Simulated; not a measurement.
## O_N in GaN (P6_3mc), charge 0

One charge state (0) of a substitutional impurity in GaN (P6_3mc), run in a cell of 72 host atoms with 1 N taken out and 1 O put in.

Program: an electronic-structure code. Level of theory: plane-wave PAW DFT, r2SCAN; relaxation and single points of a defect supercell. Results are calculated unless marked as measured.

## (1) The starting structure

The cell holds 72 atoms: 36 Ga, 35 N and 1 O. Cell: a = 9.550 Å, b = 9.550 Å, c = 10.368 Å, α = 90.0°, β = 90.0°, γ = 120.0°. It derives from GaN (space group P6_3mc). Nearest the centre at fractional (0.556, 0.444, 0.438): O35 at 0.00 Å, Ga26 at 1.95 Å, Ga58 at 1.95 Å, Ga34 at 1.95 Å, Ga33 at 1.95 Å, N28 at 3.18 Å, N32 at 3.18 Å, N60 at 3.18 Å.

Coordinates:

```xyz
72
Lattice="9.5498 0.0000 0.0000 -4.7749 8.2704 0.0000 0.0000 0.0000 10.3677" Properties=species:S:1:pos:R:3 pbc="T T T"
Ga    1.5916    0.9189    2.5873
Ga    0.0000    1.8379    5.1792
N     1.5916    0.9189    4.5405
N     0.0000    1.8379    1.9486
Ga    1.5916    0.9189    7.7711
Ga    0.0000    1.8379   10.3630
N     1.5916    0.9189    9.7243
N     0.0000    1.8379    7.1324
Ga    0.0000    3.6757    2.5873
Ga   -1.5916    4.5947    5.1792
N     0.0000    3.6757    4.5405
N    -1.5916    4.5947    1.9486
Ga    0.0000    3.6757    7.7711
Ga   -1.5916    4.5947   10.3630
N     0.0000    3.6757    9.7243
N    -1.5916    4.5947    7.1324
Ga   -1.5916    6.4325    2.5873
Ga   -3.1833    7.3515    5.1792
N    -1.5916    6.4325    4.5405
N    -3.1833    7.3515    1.9486
Ga   -1.5916    6.4325    7.7711
Ga   -3.1833    7.3515   10.3630
N    -1.5916    6.4325    9.7243
N    -3.1833    7.3515    7.1324
Ga    4.7749    0.9189    2.5873
Ga    3.1833    1.8379    5.1792
N     4.7749    0.9189    4.5405
N     3.1833    1.8379    1.9486
Ga    4.7749    0.9189    7.7711
Ga    3.1833    1.8379   10.3630
N     4.7749    0.9189    9.7243
N     3.1833    1.8379    7.1324
Ga    3.1833    3.6757    2.5873
Ga    1.5916    4.5947    5.1792
O     3.1833    3.6757    4.5405
N     1.5916    4.5947    1.9486
Ga    3.1833    3.6757    7.7711
Ga    1.5916    4.5947   10.3630
N     3.1833    3.6757    9.7243
N     1.5916    4.5947    7.1324
Ga    1.5916    6.4325    2.5873
Ga    0.0000    7.3515    5.1792
N     1.5916    6.4325    4.5405
N     0.0000    7.3515    1.9486
Ga    1.5916    6.4325    7.7711
Ga    0.0000    7.3515   10.3630
N     1.5916    6.4325    9.7243
N     0.0000    7.3515    7.1324
Ga    7.9582    0.9189    2.5873
Ga    6.3665    1.8379    5.1792
N     7.9582    0.9189    4.5405
N     6.3665    1.8379    1.9486
Ga    7.9582    0.9189    7.7711
Ga    6.3665    1.8379   10.3630
N     7.9582    0.9189    9.7243
N     6.3665    1.8379    7.1324
Ga    6.3665    3.6757    2.5873
Ga    4.7749    4.5947    5.1792
N     6.3665    3.6757    4.5405
N     4.7749    4.5947    1.9486
Ga    6.3665    3.6757    7.7711
Ga    4.7749    4.5947   10.3630
N     6.3665    3.6757    9.7243
N     4.7749    4.5947    7.1324
Ga    4.7749    6.4325    2.5873
Ga    3.1833    7.3515    5.1792
N     4.7749    6.4325    4.5405
N     3.1833    7.3515    1.9486
Ga    4.7749    6.4325    7.7711
Ga    3.1833    7.3515   10.3630
N     4.7749    6.4325    9.7243
N     3.1833    7.3515    7.1324
```

The host's dielectric constants go in as inputs: (5.83, 5.83, 6.02) for the electrons alone, (10.10, 10.10, 11.19) with the ions, computed on the host (DFPT, PBEsol, on the r2SCAN cell), and a cell off the functional's own equilibrium shifts the ionic part.

The cell's shortest repeat is 9.5 Å.

Spin is on, and the cell's moment is fixed at 1 μB.

## (2) Relaxation, r2SCAN

Each atom starts 0.05 Å or so off its site in a random direction: a symmetric start keeps its symmetry, and would miss off-centre moves and Jahn–Teller distortions. Forces are taken at one point at (¼, ¼, ¼). The electron count is odd, so at least one spin is unpaired; this run locks the moment at 1 μB.

q0_M1.relax/input.yaml

```yaml
crystal:
  lattice:
    - [9.54981763, 0.0, 0.0]
    - [-4.77490882, 8.27038467, 0.0]
    - [0.0, 0.0, 10.36766323]
  atoms:
    - { symbol: Ga, position: [0.22222222, 0.11111111, 0.24955312] }
    - { symbol: Ga, position: [0.11111111, 0.22222222, 0.49955312] }
    - { symbol: "N", position: [0.22222222, 0.11111111, 0.43794688] }
    - { symbol: "N", position: [0.11111111, 0.22222222, 0.18794688] }
    - { symbol: Ga, position: [0.22222222, 0.11111111, 0.74955312] }
    - { symbol: Ga, position: [0.11111111, 0.22222222, 0.99955312] }
    - { symbol: "N", position: [0.22222222, 0.11111111, 0.93794688] }
    - { symbol: "N", position: [0.11111111, 0.22222222, 0.68794688] }
    - { symbol: Ga, position: [0.22222222, 0.44444444, 0.24955312] }
    - { symbol: Ga, position: [0.11111111, 0.55555556, 0.49955312] }
    - { symbol: "N", position: [0.22222222, 0.44444444, 0.43794688] }
    - { symbol: "N", position: [0.11111111, 0.55555556, 0.18794688] }
    - { symbol: Ga, position: [0.22222222, 0.44444444, 0.74955312] }
    - { symbol: Ga, position: [0.11111111, 0.55555556, 0.99955312] }
    - { symbol: "N", position: [0.22222222, 0.44444444, 0.93794688] }
    - { symbol: "N", position: [0.11111111, 0.55555556, 0.68794688] }
    - { symbol: Ga, position: [0.22222222, 0.77777778, 0.24955312] }
    - { symbol: Ga, position: [0.11111111, 0.88888889, 0.49955312] }
    - { symbol: "N", position: [0.22222222, 0.77777778, 0.43794688] }
    - { symbol: "N", position: [0.11111111, 0.88888889, 0.18794688] }
    - { symbol: Ga, position: [0.22222222, 0.77777778, 0.74955312] }
    - { symbol: Ga, position: [0.11111111, 0.88888889, 0.99955312] }
    - { symbol: "N", position: [0.22222222, 0.77777778, 0.93794688] }
    - { symbol: "N", position: [0.11111111, 0.88888889, 0.68794688] }
    - { symbol: Ga, position: [0.55555556, 0.11111111, 0.24955312] }
    - { symbol: Ga, position: [0.44444444, 0.22222222, 0.49955312] }
    - { symbol: "N", position: [0.55555556, 0.11111111, 0.43794688] }
    - { symbol: "N", position: [0.44444444, 0.22222222, 0.18794688] }
    - { symbol: Ga, position: [0.55555556, 0.11111111, 0.74955312] }
    - { symbol: Ga, position: [0.44444444, 0.22222222, 0.99955312] }
    - { symbol: "N", position: [0.55555556, 0.11111111, 0.93794688] }
    - { symbol: "N", position: [0.44444444, 0.22222222, 0.68794688] }
    - { symbol: Ga, position: [0.55555556, 0.44444444, 0.24955312] }
    - { symbol: Ga, position: [0.44444444, 0.55555556, 0.49955312] }
    - { symbol: O, position: [0.55555556, 0.44444444, 0.43794688] }
    - { symbol: "N", position: [0.44444444, 0.55555556, 0.18794688] }
    - { symbol: Ga, position: [0.55555556, 0.44444444, 0.74955312] }
    - { symbol: Ga, position: [0.44444444, 0.55555556, 0.99955312] }
    - { symbol: "N", position: [0.55555556, 0.44444444, 0.93794688] }
    - { symbol: "N", position: [0.44444444, 0.55555556, 0.68794688] }
    - { symbol: Ga, position: [0.55555556, 0.77777778, 0.24955312] }
    - { symbol: Ga, position: [0.44444444, 0.88888889, 0.49955312] }
    - { symbol: "N", position: [0.55555556, 0.77777778, 0.43794688] }
    - { symbol: "N", position: [0.44444444, 0.88888889, 0.18794688] }
    - { symbol: Ga, position: [0.55555556, 0.77777778, 0.74955312] }
    - { symbol: Ga, position: [0.44444444, 0.88888889, 0.99955312] }
    - { symbol: "N", position: [0.55555556, 0.77777778, 0.93794688] }
    - { symbol: "N", position: [0.44444444, 0.88888889, 0.68794688] }
    - { symbol: Ga, position: [0.88888889, 0.11111111, 0.24955312] }
    - { symbol: Ga, position: [0.77777778, 0.22222222, 0.49955312] }
    - { symbol: "N", position: [0.88888889, 0.11111111, 0.43794688] }
    - { symbol: "N", position: [0.77777778, 0.22222222, 0.18794688] }
    - { symbol: Ga, position: [0.88888889, 0.11111111, 0.74955312] }
    - { symbol: Ga, position: [0.77777778, 0.22222222, 0.99955312] }
    - { symbol: "N", position: [0.88888889, 0.11111111, 0.93794688] }
    - { symbol: "N", position: [0.77777778, 0.22222222, 0.68794688] }
    - { symbol: Ga, position: [0.88888889, 0.44444444, 0.24955312] }
    - { symbol: Ga, position: [0.77777778, 0.55555556, 0.49955312] }
    - { symbol: "N", position: [0.88888889, 0.44444444, 0.43794688] }
    - { symbol: "N", position: [0.77777778, 0.55555556, 0.18794688] }
    - { symbol: Ga, position: [0.88888889, 0.44444444, 0.74955312] }
    - { symbol: Ga, position: [0.77777778, 0.55555556, 0.99955312] }
    - { symbol: "N", position: [0.88888889, 0.44444444, 0.93794688] }
    - { symbol: "N", position: [0.77777778, 0.55555556, 0.68794688] }
    - { symbol: Ga, position: [0.88888889, 0.77777778, 0.24955312] }
    - { symbol: Ga, position: [0.77777778, 0.88888889, 0.49955312] }
    - { symbol: "N", position: [0.88888889, 0.77777778, 0.43794688] }
    - { symbol: "N", position: [0.77777778, 0.88888889, 0.18794688] }
    - { symbol: Ga, position: [0.88888889, 0.77777778, 0.74955312] }
    - { symbol: Ga, position: [0.77777778, 0.88888889, 0.99955312] }
    - { symbol: "N", position: [0.88888889, 0.77777778, 0.93794688] }
    - { symbol: "N", position: [0.77777778, 0.88888889, 0.68794688] }
  host:
    repeats: [3, 3, 2]
    atoms:
      - { symbol: Ga, position: [0.66666667, 0.33333333, 0.49910624] }
      - { symbol: Ga, position: [0.33333333, 0.66666667, 0.99910624] }
      - { symbol: "N", position: [0.66666667, 0.33333333, 0.87589376] }
      - { symbol: "N", position: [0.33333333, 0.66666667, 0.37589376] }
basis:
  ecutwfc: 500
  xc_grid: 2
hamiltonian:
  xc: r2scan
  pseudopotentials: { kind: paw, paw: { folder: soft_1 } }
kpoints:
  mp_grid: { grid: [1, 1, 1], shift: [0.25, 0.25, 0.25] }
magnetization:
  spin_polarized: true
  initial_magnetization: 1
  spin_locking: { lock_magnetization: hard }
scf:
  occupations: { method: fixed }
  max_iter: 100
output:
  forces: true
  charged_corrections:
    epsilon: [5.83, 5.83, 6.02]
    static_epsilon: [10.1, 10.1, 11.19]
    defect_position: [0.555556, 0.444444, 0.437947]
relax:
  f_tol: 0.02
  max_steps: 80
  random_displacement: { amplitude: 0.05, seed: 7320 }
checkpoint:
  write: "../q0_M1.relax.run"
  compress: false
  write_wavefunctions: true
  write_every: 100000
```

The run is started by

```sh
$ dft run input.yaml --threads 8 --pin off --max-ram 15073MiB --backend cpu --events-out ev --progress --plain --runs-dir out
```

Numbers of over 12 decimals in the logs are rounded to 6 here.

The log of the run:

```text
[... repeated set-up lines and file paths are left out, and long positions are rounded to six places ...]
Warning: This run holds its total moment fixed (magnetization.spin_locking.lock_magnetization: hard) and mixes its density by anderson or broyden (scf.mixing.algorithm, typed or taken by auto). [...]
Engine: dft, aarch64-unknown-linux-gnu
Pseudopotentials: kind: paw
Pseudopotential: Ga, paw, valence charge 13, recommended cutoff 500 eV (meta_gga), soft_1/Ga.paw
Pseudopotential: N, paw, valence charge 5, recommended cutoff 500 eV (meta_gga), soft_1/N.paw
Pseudopotential: O, paw, valence charge 6, recommended cutoff 500 eV (meta_gga), soft_1/O.paw
Functional definition: r2SCAN
  parameter k0 = 0.174
  parameter k1 = 0.065
  parameter a1 = 4.9479
  exchange = r2scan_x(k0 = k0, k1 = k1, a1 = a1)
  correlation = r2scan_c
Crystal: 72 atoms, lattice volume = 818.845 Å³
Basis set: ecut = 500 eV, 20899 PW (Γ), exchange–correlation on 144×144×160 points (8 copies of the dense FFT grid, shifted against one another)
Bands: 397, of which v1, the nominal top of the filled ones, is band 325 counted from 1 (324 counted from 0)
Symmetry: 1 space group operations
k-points: 1
Non-local potential: Ga, projectors of the file, l = 0: 2, l = 1: 2, l = 2: 3, l = 3: 1
Non-local potential: N, projectors of the file, l = 0: 2, l = 1: 2, l = 2: 1
Non-local potential: O, projectors of the file, l = 0: 2, l = 1: 2, l = 2: 1
PAW form: soft (Blöchl's): semilocal exchange-correlation on the pseudo side does not see the compensation charge
PAW frozen core: Ga, regenerated for the run's functional (the file was generated under x = pbe(κ = 0.804, μ = 0.219515), c = pbe(β = 0.066725))
PAW frozen core: N, regenerated for the run's functional (the file was generated under x = pbe(κ = 0.804, μ = 0.219515), c = pbe(β = 0.066725))
PAW frozen core: O, regenerated for the run's functional (the file was generated under x = pbe(κ = 0.804, μ = 0.219515), c = pbe(β = 0.066725))
PAW one-centre angular grid: Ga, 590 points (default); XC on 160 Gauss nodes
PAW one-centre angular grid: N, 302 points (default); XC on 160 Gauss nodes
PAW one-centre angular grid: O, 302 points (default); XC on 160 Gauss nodes
Initial density: superposition of atomic densities (chi_scale 0.1, normalization cell, long waves kept (reshape's long-wave potential 0.23 eV rms))
Starting moments: Σ|m| = 1 μB on 72 of 72 sites
Initial wavefunctions: pseudopotential atomic-orbital guess
Functional: x = r2scan, c = r2scan; τ floored in thin density (d = 2e-4 eV/Å³)
SCF iter   1: F=—  HF=-150550.986505 eV  |F-HF|=—  |Δ(HF+E_count)|=         —  Δρ=5.98e-2 (↑5.82e-2 ↓5.98e-2)  dr2=9.92e1  dr2_τ=2.60e0  dr2_m=2.07e-2  M=1.000 μB ∫|m|=1.036 μB  β_m=1.20  ethr=3.10e-3  ⟨swp⟩=4.0  Hψ=2084  notcnv=0  defer=134
preconditioner: auto → Resta (q_TF=auto, 2.625 Å⁻¹)  ε∞=4.4  [insulator: Δε(μ)=0.785 eV  Ē_g=17.944 eV  n_scr=236 (ndim 8)  ℏωp=33.1 eV  f_vac=0.000  ε∞_Penn≈4.4]
spin=Collinear: Resta preconditioning applied to the charge; magnetization (m = ρ↑ − ρ↓) channel mixes plain (no charge-response kernel on spin).
SCF iter   2: F=—  HF=-150534.428508 eV  |F-HF|=—  |Δ(HF+E_count)|=    1.66e1  Δρ=3.71e-2 (↑3.71e-2 ↓3.67e-2)  dr2=3.45e1  dr2_τ=1.44e-1  dr2_m=1.08e-3  M=1.000 μB ∫|m|=1.094 μB  β_m=1.20  ethr=3.10e-3  ⟨swp⟩=2.0  Hψ=1522  notcnv=0  defer=130  κ⁻¹=1.0e0(r=1)
SCF iter   3: F=—  HF=-150531.215695 eV  |F-HF|=—  |Δ(HF+E_count)|=    3.21e0  Δρ=1.75e-2 (↑1.72e-2 ↓1.75e-2)  dr2=5.57e0  dr2_τ=3.25e-2  dr2_m=2.42e-3  M=1.000 μB ∫|m|=1.144 μB  β_m=1.20  ethr=3.10e-3  ⟨swp⟩=3.0  Hψ=1320  notcnv=0  defer=137  κ⁻¹=7.4e-2(r=2)
SCF iter   4: F=—  HF=-150531.117098 eV  |F-HF|=—  |Δ(HF+E_count)|=   9.86e-2  Δρ=9.67e-3 (↑9.67e-3 ↓9.44e-3)  dr2=1.70e0  dr2_τ=1.55e-2  dr2_m=3.72e-4  M=1.000 μB ∫|m|=1.152 μB  β_m=1.20  ethr=8.58e-4  ⟨swp⟩=2.0  Hψ=1197  notcnv=0  defer=141  κ⁻¹=1.1e-2(r=3)
SCF iter   5: F=—  HF=-150531.008757 eV  |F-HF|=—  |Δ(HF+E_count)|=   1.08e-1  Δρ=2.49e-3 (↑2.49e-3 ↓2.23e-3)  dr2=1.32e-1  dr2_τ=1.11e-3  dr2_m=8.70e-4  M=1.000 μB ∫|m|=1.133 μB  β_m=1.20  ethr=2.61e-4  ⟨swp⟩=2.0  Hψ=1315  notcnv=0  defer=141  κ⁻¹=5.0e-4(r=4)
SCF iter   6: F=—  HF=-150531.049263 eV  |F-HF|=—  |Δ(HF+E_count)|=   4.05e-2  Δρ=1.75e-3 (↑1.50e-3 ↓1.75e-3)  dr2=3.85e-2  dr2_τ=2.85e-4  dr2_m=3.50e-4  M=1.000 μB ∫|m|=1.136 μB  β_m=1.20  ethr=2.03e-5  ⟨swp⟩=2.5  Hψ=1317  notcnv=0  defer=141  κ⁻¹=2.3e-4(r=5)
SCF iter   7: F=—  HF=-150531.068173 eV  |F-HF|=—  |Δ(HF+E_count)|=   1.89e-2  Δρ=1.02e-3 (↑1.02e-3 ↓9.73e-4)  dr2=1.55e-2  dr2_τ=8.69e-5  dr2_m=3.80e-5  M=1.000 μB ∫|m|=1.134 μB  β_m=1.20  ethr=5.94e-6  ⟨swp⟩=2.0  Hψ=1099  notcnv=0  defer=141  κ⁻¹=8.1e-5(r=6)
SCF iter   8: F=—  HF=-150531.074338 eV  |F-HF|=—  |Δ(HF+E_count)|=   6.17e-3  Δρ=2.27e-4 (↑1.97e-4 ↓2.27e-4)  dr2=9.90e-4  dr2_τ=1.42e-5  dr2_m=4.87e-5  M=1.000 μB ∫|m|=1.131 μB  β_m=1.20  ethr=2.39e-6  ⟨swp⟩=2.0  Hψ=1309  notcnv=0  defer=141  κ⁻¹=2.4e-5(r=7)
SCF iter   9: F=—  HF=-150531.074793 eV  |F-HF|=—  |Δ(HF+E_count)|=   4.55e-4  Δρ=1.13e-4 (↑1.11e-4 ↓1.13e-4)  dr2=3.16e-4  dr2_τ=2.47e-6  dr2_m=4.11e-6  M=1.000 μB ∫|m|=1.131 μB  β_m=1.20  ethr=1.53e-7  ⟨swp⟩=2.0  Hψ=1440  notcnv=0  defer=132  κ⁻¹=2.9e-6(r=8)
[...]
relax step   1: F+E_penalty+E_count = -150531.07531334 eV  Δ(F+E_penalty+E_count) = +0.000e0 eV  max|allowed force component| = 1.601e0 eV/Å  Δτ_max = 0.0000 Å  (12 SCF iters, dr2 threshold 1.00e-5 eV, accepted)
[...]
relax step   2: F+E_penalty+E_count = -150532.45123760 eV  Δ(F+E_penalty+E_count) = -1.376e0 eV  max|allowed force component| = 7.686e-1 eV/Å  Δτ_max = 0.0690 Å  (8 SCF iters, dr2 threshold 1.00e-4 eV, accepted)
relax step   3: F+E_penalty+E_count = -150532.91092861 eV  Δ(F+E_penalty+E_count) = -4.597e-1 eV  max|allowed force component| = 5.663e-2 eV/Å  Δτ_max = 0.0467 Å  (8 SCF iters, dr2 threshold 3.69e-5 eV, accepted)
relax step   4: F+E_penalty+E_count = -150532.91183168 eV  Δ(F+E_penalty+E_count) = -9.031e-4 eV  max|allowed force component| = 2.847e-2 eV/Å  Δτ_max = 0.0032 Å  (8 SCF iters, accepted)
[...]
relax step   5: F+E_penalty+E_count = -150532.91192835 eV  Δ(F+E_penalty+E_count) = -9.667e-5 eV  max|allowed force component| = 1.307e-2 eV/Å  Δτ_max = 0.0019 Å  (7 SCF iters, accepted)
NSCF: frozen V_eff on 1 k-points
the band table was solved once a step of the walk had ended and its energy, with any forces and stress, was formed, with the checks that follow a solve (3037 applications of the Hamiltonian). They found nothing against the state; [...]
iter 1 solved again at ethr=1.00e-12 eV; its pass at ethr=3.10e-3 eV (dr2=3.57e-9 eV) is discarded
SCF iter   1: F=—  HF=-150532.911928 eV  |F-HF|=—  |Δ(HF+E_count)|=         —  Δρ=4.51e-7 (↑4.07e-7 ↓4.51e-7)  dr2=3.58e-9  dr2_τ=2.67e-11  dr2_m=1.83e-10  M=1.000 μB ∫|m|=1.127 μB  β_m=1.20  ethr=1.00e-12  ⟨swp⟩=2.0  Hψ=2852  notcnv=0
SCF iter   2: F=-150532.911928 eV  HF=-150532.911928 eV  |F-HF|=6.29e-9  |Δ(HF+E_count)|=   6.17e-9  Δρ=3.11e-7 (↑3.11e-7 ↓3.01e-7)  dr2=2.04e-9  dr2_τ=1.32e-11  dr2_m=7.03e-12  M=1.000 μB ∫|m|=1.127 μB  ethr=1.00e-12  ⟨swp⟩=2.0  Hψ=1451  notcnv=0
SCF 6 converged in 2 iterations: F = -150532.911928 eV  dr2 = 2.04e-9
NSCF: frozen V_eff on 1 k-points
the band table was solved once a step of the walk had ended and its energy, with any forces and stress, was formed, with the checks that follow a solve (2250 applications of the Hamiltonian). They found nothing against the state; [...]
SCF converged after 2 iterations
Stability not checked: this state was not tested for a lower state beside it, because the mixer in use, unlike msr1, does not test its closes by its own steps (another_mixer; see scf.mixing.algorithm and scf.lower_state_search)
Magnetization: 1.0000 μB (325.0000 up, 324.0000 down)
Absolute magnetization: 1.0955 μB (∫|ρ↑−ρ↓|, with the PAW one-centre terms)
Spin contamination: 0.0006 ħ² per cell (⟨S²⟩ above its minimum at these occupations)
Per-site moments (μB) at R_I (Å): [(0.000490738, 0.800736), (0.000364246, 0.801699), (0.024661, 0.795162), [... 69 left out ...]
Free energy (F): -150532.911928 eV
Harris-Foulkes:  -150532.911928 eV  (|F-HF|=6.29e-9)
Internal energy: -150532.911928 eV  (E = F + TS)
E sigma→0 (E₀):  -150532.911928 eV
Fermi energy:    13.031309 (↑ 13.031309, ↓ 9.136527) eV
--- Per-component energies (eV) ---
  E_band       = -557.497788
  E_kinetic    = 8701.267495
  E_local      = -51098.023078  (includes V_loc(G=0)·N_el)
  E_nonlocal   = -1893.094985
  E_hartree    = 32406.551647
  E_xc         = -4185.744895
  E_vxc        = -5064.047446  (∫ρ·V_xc dr)
  E_paw        = -77122.484251  (= ΣΔE_a)
  E_vpaw       = -16293.546325  (= ΣTr[D̂ρ^β])
  E_aug_tail   = 0.001119  (compensation charges beyond the density's cutoff)
  E_vtau       = 276.842411  (kinetic-family band-sum trace: ∫τ·v_τ [+ j·A + Jᵃ·Aᵃ] dr)
  E_ewald      = -57316.807919
  E_core_change = -24.577061  (= ΣΔE_core)
  E_smearing   = -0.000000  (= −TS)
  E_closure    = 0.000000  (closes the sum)
  Σ components = -150532.911928   (vs F -150532.911928, Δ=0.00e0)
--- Forces (eV/Å), atoms counted from 1 ---
  atom   1  Ga    -0.00030950    -0.00027396     0.00089096
  atom   2  Ga    -0.00103401     0.00007729     0.00021264
  [... 23 atoms left out ...]
  atom  26  Ga    -0.00066149     0.00251563    -0.00288841
  [... 1 atom left out ...]
  atom  28  N     -0.00129012     0.00118165     0.00095221
  [... 3 atoms left out ...]
  atom  32  N      0.00022450    -0.00186340     0.00080960
  atom  33  Ga     0.00062046    -0.00074589    -0.00964176
  atom  34  Ga    -0.00158594    -0.00158561    -0.00232173
  atom  35  O      0.00420539     0.00070180     0.01318239
  atom  36  N     -0.00079241     0.00055996     0.00073339
  [... 21 atoms left out ...]
  atom  58  Ga    -0.00540595    -0.00243226    -0.00332104
  [... 1 atom left out ...]
  atom  60  N     -0.00147129     0.00047852     0.00188161
  [... 3 atoms left out ...]
  atom  64  N      0.00131919     0.00063554    -0.00033267
  [... 8 atoms left out ...]
  max |Σ_I F_I| component: 8.05e-3 eV/Å
--- Band table (eV) ---
  k-point 0 ↑: bands = ["-10.8347", "-7.1149", "-6.9172", "-6.9074", [... 389 left out ...] "18.4726", "18.5828", "18.8245", "18.8736"]
  k-point 0 ↓: bands = ["-10.7611", "-7.0935", "-6.8961", "-6.8852", [... 389 left out ...] "18.5158", "18.6226", "18.8531", "18.9124"]
--- Relaxed structure (5 steps of the walk, 5 accepted, 0 SCFs on fresh bases) ---
  F+E_penalty+E_count = -150532.91192835 eV   max|allowed force component| = 1.307e-2 eV/Å
  atoms:
    - { symbol: Ga, position: [0.222916, 0.111135, 0.249203] }
    - { symbol: Ga, position: [0.111730, 0.222353, 0.500300] }
    [... 23 atoms left out ...]
    - { symbol: Ga, position: [0.441914, 0.215200, 0.501887] }
    [... 1 atom left out ...]
    - { symbol: N, position: [0.445265, 0.221827, 0.187899] }
    [... 3 atoms left out ...]
    - { symbol: N, position: [0.445464, 0.222576, 0.688283] }
    - { symbol: Ga, position: [0.556741, 0.444471, 0.242009] }
    - { symbol: Ga, position: [0.442055, 0.559303, 0.501870] }
    - { symbol: O, position: [0.556979, 0.444103, 0.437192] }
    - { symbol: N, position: [0.445405, 0.555926, 0.187901] }
    [... 21 atoms left out ...]
    - { symbol: Ga, position: [0.786042, 0.559352, 0.501900] }
    [... 1 atom left out ...]
    - { symbol: N, position: [0.779469, 0.555967, 0.188104] }
    [... 3 atoms left out ...]
    - { symbol: N, position: [0.778723, 0.555739, 0.688447] }
    [... 8 atoms left out ...]
```

Run time: 4 min. Hardware: 8 threads of Arm Neoverse V1, shared host; peak memory 5 GiB.

(Part 1 of 2 ends here.)

[Logs are printed without paths, hosts, clocks, repeated set-up lines and the standing remarks that a program may print on its own settings, such as how far it seeks lower states.]

[Hosts, paths, dates, database ids (printed as entryN), source tags and the programs' standing remarks are cut or masked in the printed files.]

[A defect's name tells the site on which it was built; relaxed atoms can leave that site.]

[For some hosts the program warned that the k-mesh of the response run may be too coarse for force constants and the static dielectric constant; such warnings are not shown here.]
